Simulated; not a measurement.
**SnP (Fm-3m): from the cell to its phonons**

Aim: the vibrations of SnP (Fm-3m), their spectra, and whether the structure is stable.

Method: DFT PBEsol+D3(BJ), scalar-relativistic, plane waves, PAW.

## 1. Set-up

Symmetry: Fm-3m, No. 225, cubic system. The conventional cell has a = 5.559 Å, b = 5.559 Å, c = 5.559 Å, α = 90.00°, β = 90.00°, γ = 90.00°. Nearest to Sn lie 6 P at 2.78 Å. Nearest to P lie 6 Sn at 2.78 Å. Farther neighbours are not listed.

As a file:

```cif
data_structure
_symmetry_space_group_name_H-M 'P 1'
_symmetry_Int_Tables_number 1
_cell_length_a 3.9306
_cell_length_b 3.9306
_cell_length_c 3.9306
_cell_angle_alpha 60.000
_cell_angle_beta 60.000
_cell_angle_gamma 60.000
_cell_volume 42.94
loop_
_atom_site_label
_atom_site_type_symbol
_atom_site_fract_x
_atom_site_fract_y
_atom_site_fract_z
_atom_site_occupancy
Sn1 Sn 0.50000 0.50000 0.50000 1
P2 P 0.00000 0.00000 0.00000 1
```

## 2. Relaxation

The cell and atoms are relaxed, since residual forces and stress would shift the frequencies.

Contents of input.yaml:

```yaml
crystal:
  lattice:
    - [0.0, 2.7793363473, 2.7793363473]
    - [2.7793363473, 0.0, 2.7793363473]
    - [2.7793363473, 2.7793363473, 0.0]
  atoms:
    - { symbol: Sn, position: [0.5, 0.5, 0.5] }
    - { symbol: P, position: [0.0, 0.0, 0.0] }
kpoints:
  mp_grid: { grid: [12, 12, 12] }
hamiltonian:
  xc: pbesol
  dispersion: d3bj
scf:
  occupations: { method: gaussian, width: 0.1 }
output:
  forces: true
  stress: true
  eigenvalues: true
  write_density: true
  write_potential: true
  elf: true
  volumetric_format: npy
relax:
  adjacent_minimum: "off"
  f_tol: 0.005
  max_steps: 80
  cell: { stress_tol: 0.05 }
```

The run is started by

```sh
$ dft run input.yaml --threads 4 --pin off --max-ram 7168MiB --backend cpu --events-out ev --progress --plain --runs-dir out
```

Numbers of over 12 decimals in the logs are rounded to 6 here.

Output:

```text
Engine: dft, aarch64-unknown-linux-gnu
Pseudopotentials: kind: paw
Pseudopotential: Sn, paw, valence charge 14, recommended cutoff 420 eV (normal), Sn.paw
Pseudopotential: P, paw, valence charge 5, recommended cutoff 420 eV (normal), P.paw
Functional definition: PBEsol
  exchange = pbesol_x
  correlation = pbesol_c
Crystal: 2 atoms, lattice volume = 42.939 Å³
Basis set: ecut = 420 eV, 869 PW (Γ), exchange–correlation on 54×54×54 points (8 copies of the dense FFT grid, shifted against one another)
Bands: 14, of which v1, the nominal top of the filled ones, is band 10 counted from 1 (9 counted from 0)
Symmetry: 48 space group operations
Space group: Fm-3m (ITA 225), of the structure as read, at distance tolerance 3.5e-5 Å
k-points: 72 of 1728
Non-local potential: Sn, projectors of the file, l = 0: 2, l = 1: 2, l = 2: 2, l = 3: 2
Non-local potential: P, projectors of the file, l = 0: 2, l = 1: 2, l = 2: 2
PAW form: soft (Blöchl's): semilocal exchange-correlation on the pseudo side does not see the compensation charge
PAW frozen core: Sn, regenerated for the run's functional, and the local potential with it (the file was generated under x = pbe(κ = 0.804, μ = 0.219515), c = pbe(β = 0.066725))
PAW frozen core: P, regenerated for the run's functional, and the local potential with it (the file was generated under x = pbe(κ = 0.804, μ = 0.219515), c = pbe(β = 0.066725))
PAW one-centre angular grid: Sn, 590 points (default); XC on 64 Gauss nodes
PAW one-centre angular grid: P, 110 points (default); XC on 64 Gauss nodes
Initial density: superposition of atomic densities (neutral atoms: chi_scale 0, normalization atom), corrected by the library's trained network
Initial wavefunctions: pseudopotential atomic-orbital guess
Functional: x = pbesol(κ = 0.804, μ = 0.123457), c = pbesol(β = 0.046)
SCF iter   1: F=—  HF=-6690.703697 eV  |F-HF|=—  |Δ(HF+E_count)|=         —  Δρ=4.52e-3  dr2=1.48e-2  ethr=1.77e-3  ⟨swp⟩=5.8  Hψ=6107  notcnv=0
preconditioner: auto → none  [insulator: Δε(μ)=0.103 eV  Ē_g=18.335 eV  σ=0.100 eV  W_gap=0.53  n_scr=14 (ndim 8)  ℏωp=24.7 eV  f_vac=0.000  D(μ)=0.36/eV (n_scr^D=0)  ε∞_Penn≈2.8]
SCF iter   2: F=—  HF=-6690.698604 eV  |F-HF|=—  |Δ(HF+E_count)|=   5.09e-3  Δρ=2.16e-3  dr2=3.23e-3  ethr=7.77e-5  ⟨swp⟩=1.8  Hψ=1709  notcnv=0  defer=3
SCF iter   3: F=—  HF=-6690.697681 eV  |F-HF|=—  |Δ(HF+E_count)|=   9.23e-4  Δρ=4.56e-4  dr2=5.90e-5  ethr=1.70e-5  ⟨swp⟩=2.5  Hψ=1533  notcnv=0  defer=4
SCF iter   4: F=—  HF=-6690.697662 eV  |F-HF|=—  |Δ(HF+E_count)|=   1.87e-5  Δρ=2.11e-4  dr2=1.53e-5  ethr=3.11e-7  ⟨swp⟩=2.1  Hψ=1685  notcnv=0  defer=4
SCF iter   5: F=—  HF=-6690.697653 eV  |F-HF|=—  |Δ(HF+E_count)|=   9.69e-6  Δρ=7.02e-5  dr2=1.58e-6  ethr=8.08e-8  ⟨swp⟩=2.1  Hψ=1576  notcnv=0  defer=4
SCF iter   6: F=-6690.697652 eV  HF=-6690.697652 eV  |F-HF|=2.65e-8  |Δ(HF+E_count)|=   1.05e-6  Δρ=8.55e-6  dr2=2.25e-8  ethr=5.26e-10  ⟨swp⟩=11.4  Hψ=8278  notcnv=0
SCF 1 converged in 6 iterations: F = -6690.697652 eV  dr2 = 2.25e-8
  greatest PAW one-centre occupation: 0.992 electrons in one spin orbital (limit 2), on the Sn atom at site 0 (counted from 0), in its partial waves of l = 2
relax step   1: F+E_penalty+E_count = -6690.69765152 eV  Δ(F+E_penalty+E_count) = +0.000e0 eV  max|allowed force component| = 2.360e-29 eV/Å  Δτ_max = 0.0000 Å  P = -4.812 GPa  Ω = 42.939 Å³  (6 SCF iters, dr2 threshold 1.00e-7 eV, accepted)
Crystal: 2 atoms, lattice volume = 38.269 Å³
Basis set: ecut = 420 eV, 725 PW (Γ), exchange–correlation on 54×54×54 points (8 copies of the dense FFT grid, shifted against one another)
Initial density: handed on by an earlier stage of this run
Initial wavefunctions: those handed on with the density
iter 1 solved again at ethr=6.50e-5 eV; its pass at ethr=3.10e-3 eV (dr2=1.24e-2 eV) is discarded
SCF iter   1: F=—  HF=-6690.704688 eV  |F-HF|=—  |Δ(HF+E_count)|=         —  Δρ=4.73e-3  dr2=1.24e-2  ethr=6.50e-5  ⟨swp⟩=2.0  Hψ=7757  notcnv=0
preconditioner: auto → none  [insulator: Δε(μ)=0.120 eV  Ē_g=18.852 eV  σ=0.100 eV  W_gap=0.56  n_scr=14 (ndim 8)  ℏωp=26.2 eV  f_vac=0.000  D(μ)=0.29/eV (n_scr^D=0)  ε∞_Penn≈2.9]
SCF iter   2: F=—  HF=-6690.701427 eV  |F-HF|=—  |Δ(HF+E_count)|=   3.26e-3  Δρ=1.82e-3  dr2=9.88e-4  ethr=6.50e-5  ⟨swp⟩=2.0  Hψ=1324  notcnv=0
SCF iter   3: F=—  HF=-6690.701391 eV  |F-HF|=—  |Δ(HF+E_count)|=   3.62e-5  Δρ=7.98e-4  dr2=1.83e-4  ethr=5.20e-6  ⟨swp⟩=2.1  Hψ=1502  notcnv=0
SCF iter   4: F=—  HF=-6690.701414 eV  |F-HF|=—  |Δ(HF+E_count)|=   2.29e-5  Δρ=6.31e-5  dr2=1.02e-6  ethr=9.65e-7  ⟨swp⟩=1.0  Hψ=1023  notcnv=0
SCF iter   5: F=-6690.701414 eV  HF=-6690.701414 eV  |F-HF|=4.75e-9  |Δ(HF+E_count)|=   2.69e-7  Δρ=1.04e-5  dr2=1.89e-8  ethr=1.05e-9  ⟨swp⟩=12.7  Hψ=8000  notcnv=0
SCF 2 converged in 5 iterations: F = -6690.701414 eV  dr2 = 1.89e-8
  Residual-converged pass: ⟨swp⟩=1.0  Hψ=1298  notcnv=0  max |occ|·‖R‖ = 7.1e-9 eV (tolerance 1.0e-8 eV)  dr2=1.89e-8  dr2_onsite=6.93e-9  max |Δocc| = 3.9e-9
relax step   2: F+E_penalty+E_count = -6690.70141439 eV  Δ(F+E_penalty+E_count) = -3.763e-3 eV  max|allowed force component| = 1.949e-29 eV/Å  Δτ_max = 0.0000 Å  P = +5.721 GPa  Ω = 38.269 Å³  energy of the carried Pulay correction = +1.388e-3 eV  (5 SCF iters, dr2 threshold 2.00e-7 eV, accepted)
Crystal: 2 atoms, lattice volume = 40.672 Å³
Basis set: ecut = 420 eV, 821 PW (Γ), exchange–correlation on 54×54×54 points (8 copies of the dense FFT grid, shifted against one another)
iter 1 solved again at ethr=2.25e-5 eV; its pass at ethr=3.10e-3 eV (dr2=4.28e-3 eV) is discarded
SCF iter   1: F=—  HF=-6690.738693 eV  |F-HF|=—  |Δ(HF+E_count)|=         —  Δρ=2.65e-3  dr2=4.36e-3  ethr=2.25e-5  ⟨swp⟩=2.0  Hψ=7602  notcnv=0
preconditioner: auto → none  [insulator: Δε(μ)=0.147 eV  Ē_g=18.607 eV  σ=0.100 eV  W_gap=0.70  n_scr=14 (ndim 8)  ℏωp=25.4 eV  f_vac=0.000  D(μ)=0.30/eV (n_scr^D=0)  ε∞_Penn≈2.9]
SCF iter   2: F=—  HF=-6690.737650 eV  |F-HF|=—  |Δ(HF+E_count)|=   1.04e-3  Δρ=1.03e-3  dr2=3.64e-4  ethr=2.25e-5  ⟨swp⟩=2.0  Hψ=1323  notcnv=0
SCF iter   3: F=—  HF=-6690.737639 eV  |F-HF|=—  |Δ(HF+E_count)|=   1.11e-5  Δρ=4.61e-4  dr2=6.92e-5  ethr=1.92e-6  ⟨swp⟩=2.5  Hψ=1509  notcnv=0
SCF iter   4: F=—  HF=-6690.737650 eV  |F-HF|=—  |Δ(HF+E_count)|=   1.14e-5  Δρ=2.91e-5  dr2=2.62e-7  ethr=3.64e-7  ⟨swp⟩=1.2  Hψ=1044  notcnv=0
SCF iter   5: F=-6690.737651 eV  HF=-6690.737651 eV  |F-HF|=1.55e-9  |Δ(HF+E_count)|=   2.04e-7  Δρ=6.53e-6  dr2=9.17e-9  ethr=1.05e-9  ⟨swp⟩=12.2  Hψ=7647  notcnv=0
SCF 3 converged in 5 iterations: F = -6690.737651 eV  dr2 = 9.17e-9
relax step   3: F+E_penalty+E_count = -6690.73765069 eV  Δ(F+E_penalty+E_count) = -3.624e-2 eV  max|allowed force component| = 1.732e-29 eV/Å  Δτ_max = 0.0000 Å  P = -0.508 GPa  Ω = 40.672 Å³  energy of the carried Pulay correction = +6.546e-4 eV  (5 SCF iters, dr2 threshold 2.00e-7 eV, accepted)
[...]
relax step   4: F+E_penalty+E_count = -6690.73806738 eV  Δ(F+E_penalty+E_count) = -4.167e-4 eV  max|allowed force component| = 2.324e-29 eV/Å  Δτ_max = 0.0000 Å  P = -0.038 GPa  Ω = 40.465 Å³  energy of the carried Pulay correction = +7.162e-4 eV  (4 SCF iters, dr2 threshold 2.00e-7 eV, accepted)
Initial wavefunctions: pseudopotential atomic-orbital guess (no wavefunctions were taken with the density)
iter 1 solved again at ethr=4.31e-7 eV; its pass at ethr=3.10e-3 eV (dr2=8.18e-5 eV) is discarded
SCF iter   1: F=—  HF=-6690.737400 eV  |F-HF|=—  |Δ(HF+E_count)|=         —  Δρ=6.05e-5  dr2=2.10e-7  ethr=4.31e-7  ⟨swp⟩=3.2  Hψ=8716  notcnv=0
preconditioner: auto → none  [insulator: Δε(μ)=0.155 eV  Ē_g=18.612 eV  σ=0.100 eV  W_gap=0.72  n_scr=14 (ndim 8)  ℏωp=25.4 eV  f_vac=0.000  D(μ)=0.29/eV (n_scr^D=0)  ε∞_Penn≈2.9]
SCF iter   2: F=—  HF=-6690.737402 eV  |F-HF|=—  |Δ(HF+E_count)|=   2.12e-6  Δρ=2.88e-5  dr2=4.78e-8  ethr=1.11e-9  ⟨swp⟩=2.2  Hψ=1728  notcnv=0
SCF iter   3: F=—  HF=-6690.737402 eV  |F-HF|=—  |Δ(HF+E_count)|=   1.03e-7  Δρ=5.53e-6  dr2=5.67e-9  ethr=2.52e-10  ⟨swp⟩=2.7  Hψ=1637  notcnv=0
SCF iter   4: F=—  HF=-6690.737402 eV  |F-HF|=—  |Δ(HF+E_count)|=   2.61e-9  Δρ=1.32e-6  dr2=5.72e-10  ethr=2.98e-11  ⟨swp⟩=2.7  Hψ=1731  notcnv=0
SCF iter   5: F=-6690.737402 eV  HF=-6690.737402 eV  |F-HF|=6.37e-12  |Δ(HF+E_count)|=  2.46e-11  Δρ=2.97e-7  dr2=1.40e-11  ethr=1.00e-12  ⟨swp⟩=6.8  Hψ=5970  notcnv=0
SCF 5 converged in 5 iterations: F = -6690.737402 eV  dr2 = 1.40e-11
relax step   5: F+E_penalty+E_count = -6690.73740246 eV  Δ(F+E_penalty+E_count) = +6.649e-4 eV  max|allowed force component| = 3.257e-29 eV/Å  Δτ_max = 0.0000 Å  P = -0.044 GPa  Ω = 40.465 Å³  stress off target by 4.42e-2 GPa  SCF on the basis re-selected at this cell (its energy is not comparable with the rows above)  (5 SCF iters)
basis re-selected at this cell: Δ(F+E_penalty+E_count) = +6.649e-4 eV, ΔP = -0.006 GPa vs the last step (what re-selecting the basis moved, of the pressure what is left beyond the Pulay correction that the steps carried, after the strain that the cell walked since its last selection, with what the two solves' SCF thresholds leave and, on support functions, any second-order correction that the steps lacked; it is no m [...]
SCF converged after 5 iterations
Free energy (F): -6690.737402 eV
Harris-Foulkes:  -6690.737402 eV  (|F-HF|=6.37e-12)
Internal energy: -6690.735931 eV  (E = F + TS)
E sigma→0 (E₀):  -6690.736667 eV
Entropy (-TS):   -0.001472 eV (-0.736 meV/atom)
Fermi energy:    11.181473 eV
--- Per-component energies (eV) ---
  E_band       = -54.956403
  E_kinetic    = 258.679337
  E_local      = -907.984693  (includes V_loc(G=0)·N_el)
  E_nonlocal   = 4.083037
  E_hartree    = 556.377021
  E_xc         = -441.055034
  E_vxc        = -158.765664  (∫ρ·V_xc dr)
  E_paw        = -4620.189605  (= ΣΔE_a)
  E_vpaw       = -363.722494  (= ΣTr[D̂ρ^β])
  E_aug_tail   = 0.000002  (compensation charges beyond the density's cutoff)
  E_ewald      = -1540.187829
  E_disp       = -0.789103  (pairwise vdW)
  E_core_change = 0.330936  (= ΣΔE_core)
  E_smearing   = -0.001472  (= −TS)
  E_closure    = -0.000000  (closes the sum)
  Σ components = -6690.737402   (vs F -6690.737402, Δ=0.00e0)
--- Forces (eV/Å), atoms counted from 1 ---
  atom   1  Sn     0.00000000    -0.00000000    -0.00000000
  atom   2  P     -0.00000000     0.00000000    -0.00000000
  max |Σ_I F_I| component: 6.11e-29 eV/Å
--- Stress (GPa, compression-positive) ---
       -0.044229       0.000000      -0.000000
       -0.000000      -0.044229       0.000000
       -0.000000       0.000000      -0.044229
  P = ⅓ Tr σ = -0.0442 GPa (-0.442 kbar)
--- Band table (eV; the first three rows and the last of 72) ---
  k-point 0: bands = [... 6 lower, 9.7182, 9.7182, 9.7182, 9.7734, 16.7339, 16.7339, 16.7339, 17.3608]
  k-point 1: bands = [... 6 lower, 8.3171, 9.7245, 9.7245, 10.9820, 16.1301, 16.3854, 16.3854, 17.1142]
  k-point 2: bands = [... 6 lower, 6.8078, 9.7543, 9.7543, 11.8653, 15.2445, 15.2445, 15.3934, 17.5101]
  k-point 71: bands = [... 6 lower, 3.7789, 5.6325, 5.6325, 12.0198, 13.6324, 16.7050, 16.7050, 20.7868]
--- Relaxed structure (4 steps of the walk, 4 accepted, 1 SCFs on fresh bases) ---
  F+E_penalty+E_count = -6690.73740246 eV   max|allowed force component| = 3.257e-29 eV/Å   (the final SCF, on the basis selected at the relaxed cell)
  cell:  # Å, volume = 40.4646 Å³
    - [0, 2.724887, 2.724887]
    - [2.724887, 0, 2.724887]
    - [2.724887, 2.724887, 0]
  atoms:
    - { symbol: Sn, position: [0.500000, 0.5, 0.5] }
    - { symbol: P, position: [0, 0, 0] }
```

It took 19 s on 4 threads of Arm Neoverse N1, shared host; peak memory 0.38 GiB.

Step by step:

| step | energy less that of the first step (eV) | largest force component (eV/Å) | pressure (GPa) | volume (Å³) |
| --- | --- | --- | --- | --- |
| 1 | 0.0000 | 0.0000 | -4.81 | 42.94 |
| 2 | -0.0038 | 0.0000 | 5.72 | 38.27 |
| 3 | -0.0400 | 0.0000 | -0.51 | 40.67 |
| 4 | -0.0404 | 0.0000 | -0.04 | 40.46 |
| 5* | -0.0397 | 0.0000 | -0.04 | 40.46 |

Relaxation steps marked * repeat the geometry before them on a plane-wave basis chosen anew for their cell, so energy and pressure can jump there.

Forces are held to the 48 operations that the run works with; a distortion that breaks them can't arise in this run.

| conventional cell, symmetrised | before | after | change |
| --- | --- | --- | --- |
| a (Å) | 5.559 | 5.450 | -2.0 % |
| b (Å) | 5.559 | 5.450 | -2.0 % |
| c (Å) | 5.559 | 5.450 | -2.0 % |
| volume (Å³/atom) | 21.47 | 20.23 | -5.8 % |

Final coordinates:

```xyz
2
Lattice="0.0000 2.7249 2.7249 2.7249 0.0000 2.7249 2.7249 2.7249 0.0000" Properties=species:S:1:pos:R:3 pbc="T T T"
Sn    2.7249    2.7249    2.7249
P     0.0000    0.0000    0.0000
```

Numbers from this step:

```
pressure          : -0.04423 GPa
volume per atom   : 20.23 Å³
gap on the k-mesh : 0 eV
```

Valence density in the ac plane of the conventional cell at fractional y = 0.000, with atoms of Sn and P within 0.2 Å of it. It is the smooth field of the valence electrons, not physical close to the nuclei.

Ten steps, logarithmic in the rise over the least value, from '_' (0 e/Å³) to '@' (13 e/Å³), each cell a mean:
```
..----::::==##@@%%**--::::--::
----::....::++**++--......----
::::..____..::--::..______..::
::..________..::::..______..::
==--..____..::----::..__..::--
##**--....::--------::..::++##
@@%%==::::----__..--::::--**@@
@@##==::::----..::--::::--**%%
**++::....::------::......==**
--::..____..::::::..______..::
::..________..::::..______..::
--::..____..--==--::..__..::--
----::....--**####==::..::----
__----::::++%%@@@@**--::::--..
```
Columns run along a (5.4 Å), rows up along c (5.4 Å), edges of the conventional cell, whose origin can differ from the input's. Atoms in or near the plane, at fractional coordinates: Sn at (0.50, 0.00), Sn at (0.00, 0.50), P at (0.00, 0.00), P at (0.50, 0.50).

ELF in the ac plane of the conventional cell at fractional y = 0.000, with atoms of Sn and P within 0.2 Å of it. It is the smooth field of the valence electrons, not physical close to the nuclei.

Ten even steps from '0' (0.01) to '9' (0.81), each cell a mean:
```
169843100236982
898633322334798
985323344322479
553124677531245
333347999853333
123479856985331
013489401896320
013489513896320
233468989974332
433236899742234
764223555421357
997433333333589
589743211335896
049843000236981
```
Columns run along a (5.4 Å), rows up along c (5.4 Å), edges of the conventional cell, whose origin can differ from the input's. Atoms in or near the plane, at fractional coordinates: Sn at (0.50, 0.00), Sn at (0.00, 0.50), P at (0.00, 0.00), P at (0.50, 0.50).

Electrostatic potential energy in the ac plane of the conventional cell at fractional y = 0.000, with atoms of Sn and P within 0.2 Å of it. With pseudopotentials it is smooth inside the atoms' cores, unlike the true potential.

Ten even steps from '_' (-57 eV) to '@' (40 eV), each cell a mean:
```
__..++****++##@@%%++++****--__
--==******++++++++++******++--
****######****++++****####****
****########********######****
++++****##****++++**####**++++
##++++****++--..::==******++**
@@##++****==..____--****++**@@
@@##++****++..____--****++++%%
++++++******==----++******++++
++****######********####****++
****########********######****
++****##****++++++****####**++
..--******++++##**++******==::
__..++****++%%@@@@**++****--__
```
Columns run along a (5.4 Å; values clipped at the 3rd and 97th percentile), rows up along c (5.4 Å), edges of the conventional cell, whose origin can differ from the input's. Atoms in or near the plane, at fractional coordinates: Sn at (0.50, 0.00), Sn at (0.00, 0.50), P at (0.00, 0.00), P at (0.50, 0.50).

In this step the volume went from 21.47 to 20.23 Å³/atom.

## 3. Relaxing to small forces for the phonons

Phonons need a cell at rest on their own settings, so the relaxation is repeated with tight tolerances on forces and stress, using the mesh and the filling of the phonon run that follows.

Contents of input.yaml:

```yaml
crystal:
  lattice:
    - [0.0, 2.7248873373, 2.7248873373]
    - [2.7248873373, 0.0, 2.7248873373]
    - [2.7248873373, 2.7248873373, 0.0]
  atoms:
    - { symbol: Sn, position: [0.5, 0.5, 0.5] }
    - { symbol: P, position: [0.0, 0.0, 0.0] }
kpoints:
  mp_grid: { grid: [12, 12, 12] }
hamiltonian:
  xc: pbesol
  dispersion: d3bj
scf:
  occupations: { method: methfessel_paxton, width: 0.15 }
output:
  forces: true
  stress: true
  eigenvalues: true
relax:
  adjacent_minimum: "off"
  f_tol: 0.001
  max_steps: 60
  cell: { stress_tol: 0.01 }
```

Output:

```text
[...]
Crystal: 2 atoms, lattice volume = 40.465 Å³
Basis set: ecut = 420 eV, 749 PW (Γ), exchange–correlation on 54×54×54 points (8 copies of the dense FFT grid, shifted against one another)
Bands: 14, of which v1, the nominal top of the filled ones, is band 10 counted from 1 (9 counted from 0)
Symmetry: 48 space group operations
[...]
k-points: 72 of 1728
[...]
k-point 71: bands = [... 6 lower, 3.7857, 5.6376, 5.6376, 12.0294, 13.6422, 16.7134, 16.7134, 20.8001]
--- Relaxed structure (3 steps of the walk, 3 accepted, 1 SCFs on fresh bases) ---
[...]
cell:  # Å, volume = 40.4428 Å³
    - [0, 2.724398, 2.724398]
    - [2.724398, 0, 2.724398]
    - [2.724398, 2.724398, 0]
  atoms:
    - { symbol: Sn, position: [0.5, 0.5, 0.5] }
    - { symbol: P, position: [0, 0, 0] }
[key lines of the parts left out:]
SCF converged after 6 iterations
Free energy (F): -6690.736491 eV
Fermi energy:    11.193884 eV
P = ⅓ Tr σ = 0.0000 GPa (0.000 kbar)
```

Run time: 16 s. Hardware: 4 threads; peak memory 0.37 GiB; 19 s of CPU time.

Little changed from the start: no atom moved by 0.005 Å and no cell edge by 0.1 %.

This step gave:

| Item | Value |
| --- | --- |
| pressure | 3.00e-5 GPa |
| volume per atom | 20.22 Å³ |

The forces vanish by symmetry and the pressure is 0.000 GPa, within the tolerances set. The cell now holds 20.22 Å³/atom.

(Part 1 of 2 ends here.)

[Logs are printed without paths, hosts, clocks, repeated set-up lines and the standing remarks that a program may print on its own settings, such as how far it seeks lower states.]

[Hosts, paths, dates, database ids (printed as entryN), source tags and the programs' standing remarks are cut or masked in the printed files.]
